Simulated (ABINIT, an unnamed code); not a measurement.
# KBr (Fm-3m): response to strain, field and displacements, part 2 of 3

Wanted: the second derivatives of the energy of KBr (Fm-3m) by strain, field and displacement.

ABINIT 10.8.3; DFT LDA, scalar-relativistic, plane waves, PseudoDojo norm-conserving pseudopotentials.

So far. Step 3 (Relaxing the cell and atoms): The volume changes by -10.1 % in this run and stands -10.1 % from the first cell. The relaxed cell has a = 6.370 Å (conventional setting).

## Step 6: Zone-centre response

The derivative of the wavefunctions by k comes first, since the response to a field is built on it; then the field and the displacements that symmetry doesn't supply are solved at q = 0. Strain perturbations add the elastic tensor; with an inversion centre the piezoelectric one vanishes.

It reads the wavefunctions written in step 4.

dfpt_gamma.abi reads:

```
ndtset 2

# common to the responses
getwfk_filepath "gso_WFK"
kptopt 2
nqpt 1
qpt 0.0 0.0 0.0
asr 0
chneut 0

# d/dk
rfelfd1 2
rfdir1 1 1 1
iscf1 -3
tolwfr1 1.0d-20

# displacements, field, strain
rfphon2 1
rfatpol2 1 2
rfdir2 1 1 1
rfelfd2 3
getddk2 1
rfstrs2 3
tolvrs2 1.0d-10
prtwf2 0

# basis, mesh and filling
ecut 32.0
ecutsm 0.5
ngkpt 6 6 6
nshiftk 1
shiftk 0.0 0.0 0.0
istwfk *1
occopt 1
nband 8
nstep 100
diemac 9.0
prtebands 0
prtgsr 0

# cell and atoms
acell 8.511799879 8.511799879 8.511799879
rprim 
    -0.7071067812 0.0 0.7071067812
    0.0 0.7071067812 0.7071067812
    -0.7071067812 0.7071067812 0.0
ntypat 2
znucl 19 35
natom 2
typat 1 2
xred 
    0.0 0.0 0.0
    0.5 0.5 0.5
pp_dirpath "./pseudo"
pseudos "K.upf, Br.upf"
```

On the command line:

```
OMP_NUM_THREADS=1 mpirun -n 2 abinit dfpt_gamma.abi > dfpt_gamma.log
```

Numbers of over 12 decimals in the logs are rounded to 6 here.

dfpt_gamma.abo, the main output file:

```text
[banners, grids, parts of the stress and lines that vanish by symmetry left out]
- input  file    -> dfpt_gamma.abi
- output file    -> dfpt_gamma.abo
- root for input  files -> dfpt_gammai
[...]
DATASET    1 : space group Fm -3 m (#225); Bravais cF (face-center cubic)
[...]
nfft =       91125          nkpt =         112
[...]
DATASET    2 : space group Fm -3 m (#225); Bravais cF (face-center cubic)
[...]
nfft =       91125          nkpt =         112
[...]
== DATASET  1 ==================================================================
[...]
cutoff_energies: {ecut:  32.0, pawecutdg:  -1.0, }
[...]
- 35.00000   7.00000  180309                  znucl, zion, pspdat
[...]
Perturbation : derivative vs k along direction   1
[...]
-ETOT  1  -12.555585137528     -1.256E+01 1.096E+00 0.000E+00
 ETOT  2  -12.609937623093     -5.435E-02 3.847E-02 0.000E+00
 ETOT  3  -12.610505018273     -5.674E-04 3.848E-05 0.000E+00
 ETOT  4  -12.610512986812     -7.969E-06 1.168E-06 0.000E+00
 ETOT  5  -12.610513126152     -1.393E-07 4.691E-08 0.000E+00
[...]
At SCF step   14   max residual=  9.85E-21 < tolwfr=  1.00E-20 =>converged.
[...]
Perturbation : derivative vs k along direction   2
[...]
-ETOT  1  -12.555632760000     -1.256E+01 1.096E+00 0.000E+00
[...]
At SCF step   14   max residual=  9.85E-21 < tolwfr=  1.00E-20 =>converged.
[...]
Perturbation : derivative vs k along direction   3
[...]
-ETOT  1  -12.555585138104     -1.256E+01 1.096E+00 0.000E+00
[...]
At SCF step   14   max residual=  9.85E-21 < tolwfr=  1.00E-20 =>converged.
[...]
1        1       1.3504620418   -0.0000000000
     1        2      -0.6752310209    0.0000000000
     1        3      -0.6752310209    0.0000000000
     2        1      -0.6752310209    0.0000000000
     2        2       1.3504620418   -0.0000000000
     2        3       0.6752310209    0.0000000000
     3        1      -0.6752310209    0.0000000000
     3        2       0.6752310209    0.0000000000
     3        3       1.3504620418    0.0000000000
[...]
== DATASET  2 ==================================================================
[...]
cutoff_energies: {ecut:  32.0, pawecutdg:  -1.0, }
[...]
Perturbation : displacement of atom   1   along direction   1
[...]
-ETOT  1   5.296454     -2.369E+03 7.164E+00 4.014E+02
[...]
At SCF step   12       vres2   =  7.22E-11 < tolvrs=  1.00E-10 =>converged.
[...]
Perturbation : displacement of atom   2   along direction   1
[...]
-ETOT  1   1.671159     -6.255E+02 4.102E+00 9.274E+02
[...]
At SCF step   11       vres2   =  5.58E-12 < tolvrs=  1.00E-10 =>converged.
[...]
Perturbation : homogeneous electric field along direction   1
[...]
-ETOT  1  -41.394540862370     -4.139E+01 1.121E+00 2.937E+04
[...]
At SCF step   12       vres2   =  2.51E-12 < tolvrs=  1.00E-10 =>converged.
[...]
-ETOT  1   8.809634     -3.306E+01 2.635E+01 2.673E+04
[...]
At SCF step   12       vres2   =  8.12E-13 < tolvrs=  1.00E-10 =>converged.
[...]
-ETOT  1   8.809770     -3.306E+01 2.635E+01 2.673E+04
[...]
-ETOT  1   8.809510     -3.306E+01 2.635E+01 2.673E+04
[...]
-ETOT  1  0.547139     -1.753E+01 1.233E+00 1.090E+03
[...]
-ETOT  1  0.547148     -1.753E+01 1.233E+00 1.090E+03
[...]
At SCF step    9       vres2   =  5.89E-11 < tolvrs=  1.00E-10 =>converged.
[...]
-ETOT  1  0.547133     -1.753E+01 1.233E+00 1.090E+03
[...]
ETOT  8  7.72595495681467E-02 -2.201E-11 3.469E-12 3.773E-09
 ETOT  9  7.72595495674255E-02 -7.212E-13 1.188E-13 5.661E-11
 At SCF step    9       vres2   =  5.66E-11 < tolvrs=  1.00E-10 =>converged.
[...]
Dielectric tensor, in cartesian coordinates,
[...]
1    4   1    4         2.7659501881        -0.0000000000
   1    4   2    4         0.0000000000        -0.0000000000
   1    4   3    4         0.0000000000        -0.0000000000
   2    4   1    4         0.0000000000        -0.0000000000
   2    4   2    4         2.7659501881        -0.0000000000
   2    4   3    4        -0.0000000000        -0.0000000000
   3    4   1    4         0.0000000000        -0.0000000000
   3    4   2    4        -0.0000000000        -0.0000000000
   3    4   3    4         2.7659501881        -0.0000000000
  Effective charges, in cartesian coordinates,
[...]
1    1   1    4         1.1017137990         0.0000000000
   2    1   1    4         0.0000000000         0.0000000000
   3    1   1    4        -0.0000000000         0.0000000000
   1    2   1    4        -1.1042281902         0.0000000000
   2    2   1    4        -0.0000000000         0.0000000000
[...]
Effective charges, in cartesian coordinates,
[...]
Rigid-atom elastic tensor , in cartesian coordinates,
[...]
Rigid-atom proper piezoelectric tensor, in cartesian coordinates,
[...]
2    4   2    6         0.0000000000         0.0000000000
   2    4   3    6         0.0000000000         0.0000000000
   3    4   1    5         0.0000000000         0.0000000000
   3    4   2    5         0.0000000000         0.0000000000
   3    4   3    5         0.0000000000         0.0000000000
   3    4   1    6         0.0000000000         0.0000000000
   3    4   2    6         0.0000000000         0.0000000000
   3    4   3    6         0.0000000000         0.0000000000
  Phonon wavevector (reduced coordinates) :  0.00000  0.00000  0.00000
 Phonon energies in Hartree :
[...]
Phonon frequencies in cm-1    :
-  3.628009E-01  3.628010E-01  3.628014E-01  1.300461E+02  1.300461E+02
-  1.300461E+02
  Phonon at Gamma, with non-analyticity in the
[...]
Phonon energies in Hartree :
[...]
Phonon frequencies in cm-1    :
-  3.628009E-01  3.628010E-01  3.743360E-01  1.300461E+02  1.300461E+02
-  1.722208E+02
  Phonon at Gamma, with non-analyticity in the
[...]
Phonon energies in Hartree :
[...]
Phonon frequencies in cm-1    :
-  3.628009E-01  3.628014E-01  3.743357E-01  1.300461E+02  1.300461E+02
-  1.722208E+02
  Phonon at Gamma, with non-analyticity in the
[...]
Phonon energies in Hartree :
[...]
Phonon frequencies in cm-1    :
-  3.628010E-01  3.628014E-01  3.743356E-01  1.300461E+02  1.300461E+02
-  1.722208E+02
[...]
fcart2     0.0000000000E+00  0.0000000000E+00  0.0000000000E+00
           strten2     0.0000000000E+00  0.0000000000E+00  0.0000000000E+00
================================================================================
```

This step gave:

| Item | Value |
| --- | --- |
| miss of the charge sum rule | 0.002514 e |
| largest acoustic frequency at the zone centre before the sum rule | 0.36 cm⁻¹ |
| highest optical zone-centre mode (no LO-TO term) | 130.1 cm⁻¹ |
| lowest optical zone-centre mode | 130.1 cm⁻¹ |
| mean high-frequency dielectric constant | 2.766 |
| largest Born charge in size (third of the trace) | 1.104 e |

Born charge (rows field, columns displacement), before the sum rule (e), principal values of the symmetric part by kind of site:

```tsv
atom	atoms with these values	low	middle	high	mean
K1	1	1.10	1.10	1.10	1.10
Br2	1	-1.10	-1.10	-1.10	-1.10
```

In full for K1:

```
1.10 0.00 0.00
0.00 1.10 0.00
0.00 0.00 1.10
```

High-frequency dielectric tensor:

```
2.77 0.00 0.00
0.00 2.77 0.00
0.00 0.00 2.77
```

The acoustic modes at Γ come out as far as 0.4 cm⁻¹ from zero, where they should vanish, a small numerical error; the Born charges miss their sum rule by 0.0025 e, which is good.

## Step 7: Zone-centre analysis

anaddb reads the merged derivatives, imposes the acoustic sum rule and charge neutrality, and adds the LO-TO term along chosen directions. Relaxed-ion constants follow from the clamped ones, the internal strain and the force constants.

anaddb.abi reads:

```
ddb_filepath "gamma_DDB"
output_file "anaddb.abo"
outdata_prefix "anaddb"
asr 1
chneut 1
enunit 2
eivec 1
nph1l 1
qph1l 0.0 0.0 0.0 1.0
dieflag 3
nph2l 3
qph2l 
    1.0 0.0 0.0 0.0
    0.0 0.0 1.0 0.0
    1.0 1.0 1.0 0.0
elaflag 3
instrflag 1
```

mrgddb.in reads:

```
gamma_DDB
merged
2
dfpt_gammao_DS2_DDB
gso_DDB
```

On the command line:

```
mrgddb < mrgddb.in > mrgddb.log
OMP_NUM_THREADS=1 anaddb anaddb.abi > anaddb.log
```

anaddb.abo, the main output file:

```text
[banners, grids, parts of the stress and lines that vanish by symmetry left out]
-outvars_anaddb: echo values of input variables ----------------------

 Flags :
[...]
Dielectric Tensor and Effective Charges
[...]
Effective charge tensors after
[...]
Phonon wavevector (reduced coordinates) :  0.00000  0.00000  0.00000
 Phonon energies in Hartree :
[...]
Phonon energies in meV     :
-  0.000000E+00  0.000000E+00  0.000000E+00  1.612354E+01  1.612354E+01
-  1.612354E+01
 Phonon frequencies in cm-1    :
-  0.000000E+00  0.000000E+00  0.000000E+00  1.300451E+02  1.300451E+02
-  1.300451E+02
 Phonon frequencies in Thz     :
-  0.000000E+00  0.000000E+00  0.000000E+00  3.898655E+00  3.898655E+00
-  3.898655E+00
 Phonon energies in Kelvin  :
-  0.000000E+00  0.000000E+00  0.000000E+00  1.871059E+02  1.871059E+02
-  1.871059E+02
[...]
-  1  0.00000000E+00  0.00000000E+00  2.14704940E-03
-     0.00000000E+00  0.00000000E+00  0.00000000E+00
-  2  0.00000000E+00  0.00000000E+00  2.14705112E-03
-     0.00000000E+00  0.00000000E+00  0.00000000E+00
[...]
-  1  0.00000000E+00  2.14704940E-03  0.00000000E+00
-     0.00000000E+00  0.00000000E+00  0.00000000E+00
-  2  0.00000000E+00  2.14705112E-03  0.00000000E+00
-     0.00000000E+00  0.00000000E+00  0.00000000E+00
[...]
-  1  2.14704940E-03  0.00000000E+00  0.00000000E+00
-     0.00000000E+00  0.00000000E+00  0.00000000E+00
-  2  2.14705112E-03  0.00000000E+00  0.00000000E+00
-     0.00000000E+00  0.00000000E+00  0.00000000E+00
[...]
-  1  0.00000000E+00 -1.58244791E-07  3.06935915E-03
-     0.00000000E+00  0.00000000E+00  0.00000000E+00
-  2  0.00000000E+00  0.00000000E+00 -1.50188512E-03
-     0.00000000E+00  0.00000000E+00  0.00000000E+00
[...]
-  1  0.00000000E+00 -3.06935915E-03 -1.58245506E-07
-     0.00000000E+00  0.00000000E+00  0.00000000E+00
-  2  0.00000000E+00  1.50188512E-03  0.00000000E+00
-     0.00000000E+00  0.00000000E+00  0.00000000E+00
[...]
-  1  3.06935915E-03  0.00000000E+00  0.00000000E+00
-     0.00000000E+00  0.00000000E+00  0.00000000E+00
-  2 -1.50188512E-03  0.00000000E+00  0.00000000E+00
-     0.00000000E+00  0.00000000E+00  0.00000000E+00
[...]
-     1          0.000000    -0.000000    -0.000001     0.000001
-     2         -0.000000    -0.000001     0.000000     0.000001
-     3         -0.000001     0.000000     0.000000     0.000001
-     4          0.000042    -0.000076     1.475502     1.475502
-     5          0.000012    -1.475502    -0.000076     1.475502
-     6          1.475502     0.000012    -0.000042     1.475502
[...]
-   1     Real    0.0000E+00  0.0000E+00  0.0000E+00  0.0000E+00  0.0000E+00  0.0000E+00  0.0000E+00
[...]
-   2     Real    0.0000E+00  0.0000E+00  0.0000E+00  0.0000E+00  0.0000E+00  0.0000E+00  0.0000E+00
[...]
-   3     Real    0.0000E+00  0.0000E+00  0.0000E+00  0.0000E+00  0.0000E+00  0.0000E+00  0.0000E+00
[...]
-   4     Real    2.0271E-14  6.7571E-14  2.5421E-05 -3.7010E-14  7.1786E-10 -1.3106E-09  2.5421E-05
[...]
-   5     Real    0.0000E+00  2.5421E-05  6.7572E-14 -2.0965E-10 -1.0809E-14  1.3106E-09  2.5421E-05
[...]
-   6     Real    2.5421E-05  0.0000E+00  2.0271E-14  2.0969E-10 -7.1785E-10  0.0000E+00  2.5421E-05
[...]
Phonon at Gamma, with non-analyticity in the
[...]
Phonon energies in Hartree :
[...]
Phonon energies in meV     :
-  0.000000E+00  0.000000E+00  0.000000E+00  1.612354E+01  1.612354E+01
-  2.135616E+01
 Phonon frequencies in cm-1    :
-  0.000000E+00  0.000000E+00  0.000000E+00  1.300451E+02  1.300451E+02
-  1.722490E+02
 Phonon frequencies in Thz     :
-  0.000000E+00  0.000000E+00  0.000000E+00  3.898655E+00  3.898655E+00
-  5.163895E+00
 Phonon energies in Kelvin  :
-  0.000000E+00  0.000000E+00  0.000000E+00  1.871059E+02  1.871059E+02
-  2.478279E+02
[...]
-  1  0.00000000E+00  0.00000000E+00  2.14704940E-03
-     0.00000000E+00  0.00000000E+00  0.00000000E+00
-  2  0.00000000E+00  0.00000000E+00  2.14705112E-03
-     0.00000000E+00  0.00000000E+00  0.00000000E+00
[...]
Phonon at Gamma, with non-analyticity in the
[...]
Phonon energies in Hartree :
[...]
Phonon energies in meV     :
-  0.000000E+00  0.000000E+00  0.000000E+00  1.612354E+01  1.612354E+01
-  2.135616E+01
 Phonon frequencies in cm-1    :
-  0.000000E+00  0.000000E+00  0.000000E+00  1.300451E+02  1.300451E+02
-  1.722490E+02
 Phonon frequencies in Thz     :
-  0.000000E+00  0.000000E+00  0.000000E+00  3.898655E+00  3.898655E+00
-  5.163895E+00
 Phonon energies in Kelvin  :
-  0.000000E+00  0.000000E+00  0.000000E+00  1.871059E+02  1.871059E+02
-  2.478279E+02
[...]
Phonon at Gamma, with non-analyticity in the
[...]
Phonon energies in Hartree :
[...]
Phonon energies in meV     :
-  0.000000E+00  0.000000E+00  0.000000E+00  1.612354E+01  1.612354E+01
-  2.135616E+01
 Phonon frequencies in cm-1    :
-  0.000000E+00  0.000000E+00  0.000000E+00  1.300451E+02  1.300451E+02
-  1.722490E+02
 Phonon frequencies in Thz     :
-  0.000000E+00  0.000000E+00  0.000000E+00  3.898655E+00  3.898655E+00
-  5.163895E+00
 Phonon energies in Kelvin  :
-  0.000000E+00  0.000000E+00  0.000000E+00  1.871059E+02  1.871059E+02
-  2.478279E+02
[...]
-  1  2.80748247E-06 -2.14703167E-03 -8.30596125E-06
-     0.00000000E+00  0.00000000E+00  0.00000000E+00
-  2  2.80773205E-06 -2.14703314E-03 -8.30572058E-06
-     0.00000000E+00  0.00000000E+00  0.00000000E+00
[...]
-  1  2.14704672E-03  2.79970810E-06  2.10075907E-06
-     0.00000000E+00  0.00000000E+00  0.00000000E+00
-  2  2.14704819E-03  2.79946308E-06  2.10051349E-06
-     0.00000000E+00  0.00000000E+00  0.00000000E+00
[...]
-  1  3.38933713E-04  1.98095769E-03 -2.31989141E-03
-     0.00000000E+00  0.00000000E+00  0.00000000E+00
-  2 -1.65845532E-04 -9.69313378E-04  1.13515891E-03
-     0.00000000E+00  0.00000000E+00  0.00000000E+00
[...]
-  1  2.48309639E-03 -1.53507340E-03 -9.48022988E-04
-     0.00000000E+00  0.00000000E+00  0.00000000E+00
-  2 -1.21501764E-03  7.51135264E-04  4.63882377E-04
-     0.00000000E+00  0.00000000E+00  0.00000000E+00
[...]
Direction                     Dielectric constant
[...]
Elastic Tensor (clamped ion) (unit:10^2GP):
[...]
Elastic Tensor (relaxed ion) (unit:10^2GP):
[...]
0.0000000  -0.0000000  -0.0000000   0.0000000  19.1840460  -0.0000001
   0.0000000   0.0000000   0.0000000  -0.0000001  -0.0000001  19.1840479
-
```

Read from the output:

- mean static dielectric constant: 4.853
- highest mode moved by the LO-TO term: 172.2 cm⁻¹

No LO-TO term; unit eigenvectors of the mass-weighted matrix, from anaddb's displacements. Modes at Γ, with each element's share of the kinetic energy:

```tsv
mode	frequency (cm⁻¹)	symmetry	K %	Br %
1	0.0	acoustic	33	67
2	0.0	acoustic	33	67
3	0.0	acoustic	33	67
4	130.0	T1u	67	33
5	130.0	T1u	67	33
6	130.0	T1u	67	33
```

Displacements in mode 4 (130.0 cm⁻¹), the largest set to 1:
```
K1   0.00  0.00  1.00
Br2  0.00  0.00 -0.49
```

Trace of the oscillator strength, degenerate modes summed. Lines of the infrared spectrum (strongest = 100):

```tsv
position (cm⁻¹)	lines merged	IR intensity, relative
130	3	100
```

Static dielectric tensor (ions relaxed, fixed cell):

```
4.85 0.00 0.00
0.00 4.85 0.00
0.00 0.00 4.85
```

C, clamped ions (GPa):

```
50.49  5.42  5.42  0.00  0.00  0.00
 5.42 50.49  5.42  0.00  0.00  0.00
 5.42  5.42 50.49  0.00  0.00  0.00
 0.00  0.00  0.00  5.21  0.00  0.00
 0.00  0.00  0.00  0.00  5.21  0.00
 0.00  0.00  0.00  0.00  0.00  5.21
```

C, relaxed ions (GPa):

```
50.49  5.42  5.42  0.00  0.00  0.00
 5.42 50.49  5.42  0.00  0.00  0.00
 5.42  5.42 50.49  0.00  0.00  0.00
 0.00  0.00  0.00  5.21  0.00  0.00
 0.00  0.00  0.00  0.00  5.21  0.00
 0.00  0.00  0.00  0.00  0.00  5.21
```

The rule moves no optical mode by more than 0.1 cm⁻¹.

[end of part 2 of 3]

[Host names and launcher messages were left out of these logs when they were recorded.]

[Logs are printed without paths, hosts, clocks, repeated set-up lines and the standing remarks that a program may print on its own settings, such as how far it seeks lower states.]

[Hosts, paths, dates, database ids (printed as entryN), source tags and the programs' standing remarks are cut or masked in the printed files.]
